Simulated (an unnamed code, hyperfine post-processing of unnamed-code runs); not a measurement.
# From spin density to shift: 7Li in LiMnO2

A spin-polarised calculation (DFT, PBEsol+U, plane-wave PAW, default files (PAW set soft_2), collinear spin, scalar-relativistic; the unnamed code) with all Mn moments parallel (S = 2 each) puts a spin density ρ↑ − ρ↓ of 0.002976 e/Å³, counted along the moments, at one Li nucleus (10 Mn through links of 86 to 93° (12) and 175° (4)). Take g = 2, spin-only moments and Θ = 0 K (a pure Curie law); γ/2π of 7Li is 16.5483 MHz/T.

**Task.** Find the contact field, the hyperfine constant and the contact shift at 320 K and 380 K, supposing that the crystal is a paramagnet with these local moments at both.

1. A spin density ρ_s carries a moment density μB ρ_s, and the contact field is B_c = (2μ₀/3) μB ρ_s. For 1 e/Å³ that is 7.769 T, so B_c = 0.02312 T.

2. With H = A S·I summed over the ions, A = γB_c/(2πS) = 16.5483 × 0.02312 / 2 = 0.191 MHz.

3. In a field B0 the paramagnet reaches only a fraction of saturation, M/M_sat = g μB (S + 1) B0 / [3 k_B (T − Θ)]. At 320 K this is 4.1982e-03 per tesla, or 0.987 % at 2.35 T.

4. The shift is that fraction of B_c over B0, so B0 drops out: δ = 0.02312 × 4.1982e-03 × 10⁶ = 97 ppm at 320 K.

5. At 380 K it scales by (320 − Θ)/(380 − Θ) = 0.842, to 82 ppm.

6. The sign says that the spin at the nucleus is parallel to the Mn moments, as where half-filled orbitals delocalise onto the site. Over this level and the 2 others of the session's ladder with the same moment and an open gap (any hybrids aside), the field runs from 0.0231 to 0.0948 T. Spin flips in this cell gave a rough Θ of -57 K, not relied on, which would scale the first shift by 0.85. Orbital and pseudocontact parts are not included.

The run (unnamed code, SCF and fields at the nuclei, PBEsol+U, spin-polarised, LiMnO2, 8 atoms, k-mesh 8×5×4, cutoff 420 eV) took 7.9 s on 4 threads of Intel Xeon Platinum 8259CL at 2.50GHz (Skylake/Cascade Lake), shared host.

[Hosts, paths, dates, database ids (printed as entryN), source tags and the programs' standing remarks are cut or masked in the printed files.]
